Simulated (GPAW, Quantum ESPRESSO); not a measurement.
The S K edge of atom 2 in TiS2 (P-3m1), with 3 Ti at 2.43 Å (pyramidal, site symmetry 3m), was computed in 2 ways: excited-electron core hole (neutral cell) and no core hole. Program and functional: Quantum ESPRESSO XSpectra, LDA, Lorentzian half width 0.3 eV up to 4 eV, rising linearly to 2.5 eV at 25 eV; cells of 3 and 9 atoms (the run without a hole in the smaller).

Each run is counted from its own lowest empty level or Fermi level and scaled to a mean of 1 over its first 20 eV.

| E (eV) | run 1 | run 2 |
| --- | --- | --- |
| -2.0 | 0.05 | 0.05 |
| -1.4 | 0.07 | 0.07 |
| -0.8 | 0.12 | 0.11 |
| -0.2 | 0.30 | 0.30 |
| 0.4 | 0.79 | 0.81 |
| 1.0 | 1.13 | 1.22 |
| 1.6 | 1.53 | 0.93 |
| 2.2 | 0.80 | 0.89 |
| 2.8 | 1.24 | 2.05 |
| 3.4 | 2.33 | 1.07 |
| 4.0 | 1.34 | 0.38 |
| 4.6 | 0.45 | 0.23 |
| 5.2 | 0.28 | 0.26 |
| 5.8 | 0.30 | 0.42 |
| 6.4 | 0.41 | 0.68 |
| 7.0 | 0.60 | 0.94 |
| 7.6 | 0.78 | 1.16 |
| 8.2 | 0.95 | 1.32 |
| 8.8 | 1.12 | 1.42 |
| 9.4 | 1.23 | 1.45 |
| 10.0 | 1.28 | 1.43 |
| 10.6 | 1.31 | 1.37 |
| 11.2 | 1.33 | 1.29 |
| 11.8 | 1.30 | 1.17 |
| 12.4 | 1.20 | 1.06 |
| 13.0 | 1.09 | 0.98 |
| 13.6 | 1.01 | 0.93 |
| 14.2 | 0.95 | 0.90 |
| 14.8 | 0.90 | 0.89 |
| 15.4 | 0.88 | 0.91 |
| 16.0 | 0.88 | 0.94 |
| 16.6 | 0.90 | 0.97 |
| 17.2 | 0.92 | 0.99 |
| 17.8 | 0.94 | 1.01 |
| 18.4 | 0.95 | 1.03 |
| 19.0 | 0.97 | 1.05 |
| 19.6 | 0.99 | 1.07 |
| 20.2 | 1.01 | 1.08 |
| 20.8 | 1.03 | 1.08 |
| 21.4 | 1.04 | 1.06 |
| 22.0 | 1.03 | 1.03 |
| 22.6 | 1.00 | 1.00 |
| 23.2 | 0.97 | 0.96 |
| 23.8 | 0.94 | 0.93 |
| 24.4 | 0.90 | 0.90 |
| 25.0 | 0.88 | 0.89 |
| 25.6 | 0.85 | 0.88 |
| 26.2 | 0.84 | 0.88 |
| 26.8 | 0.83 | 0.88 |
| 27.4 | 0.82 | 0.88 |
| 28.0 | 0.82 | 0.88 |
| 28.6 | 0.82 | 0.89 |
| 29.2 | 0.81 | 0.90 |
| 29.8 | 0.81 | 0.91 |
| 30.4 | 0.81 | 0.93 |
| 31.0 | 0.82 | 0.95 |
| 31.6 | 0.84 | 0.98 |

The database entry behind the starting cell is an old determination (1949), so it need not match the best structure at ambient conditions.

Question: Which run is which?

Run 1: no core hole (area from −2 to 6 eV 6.4, main maxima 1.5 eV (1.55), 3.3 eV (2.35), 11.2 eV (1.34) and 21.2 eV (1.04)). Run 2: excited-electron core hole (neutral cell) (area from −2 to 6 eV 5.2, main maxima 1.1 eV (1.24), 2.8 eV (2.06), 9.6 eV (1.45) and 20.3 eV (1.08)). With each curve scaled to its own mean, the area from −2 to 6 eV with the hole is 5.2 against 6.4, and the centre of weight from −1 to 20 eV moves by +0.4 eV (first and strongest maxima below 20 eV: 1.5 eV (1.55), 3.3 eV (2.35) and 11.2 eV (1.34) without the hole, 1.1 eV (1.24), 2.8 eV (2.06) and 9.6 eV (1.45) with it): the near-edge weight falls against the higher-lying part.

Wall times in the study that this comes from, which may hold more runs than are used here (LDA, TiS2, cutoff 52 Ry), on shared hosts:

| program | run | atoms | k-mesh | core hole | hardware | wall time |
| --- | --- | --- | --- | --- | --- | --- |
| Quantum ESPRESSO's pw.x | SCF | 3 | 9×9×5 | – | 4 MPI ranks of Arm Neoverse V2 | 9.3 s |
| Quantum ESPRESSO's xspectra.x | a stored spectrum broadened anew | 3 | 10×10×5 | – | 1 thread of Arm Neoverse V2 | 11 s |
| Quantum ESPRESSO's pw.x | SCF | 9 | 5×5×5 | XCH | 4 MPI ranks of Arm Neoverse V2 | 80 s |
| Quantum ESPRESSO's xspectra.x | a stored spectrum broadened anew | 9 | 6×6×6 | XCH | 1 thread of Arm Neoverse V2 | 6.3 s |

Each time is that of one step. Some steps read the files of earlier runs, which need not all be listed here.

[Hosts, paths, dates, database ids (printed as entryN), source tags and the programs' standing remarks are cut or masked in the printed files.]

[Lists of maxima count a maximum above −3 eV only where it reaches 4 % of the highest in the window and stands out from its surroundings by 2 % of it (1.5 % where it reaches 55 %); shoulders and weaker maxima are passed over, and of the rest the first, up to two pre-edge ones and the few strongest are named.]

[This study's Quantum ESPRESSO runs used version 7.5.]
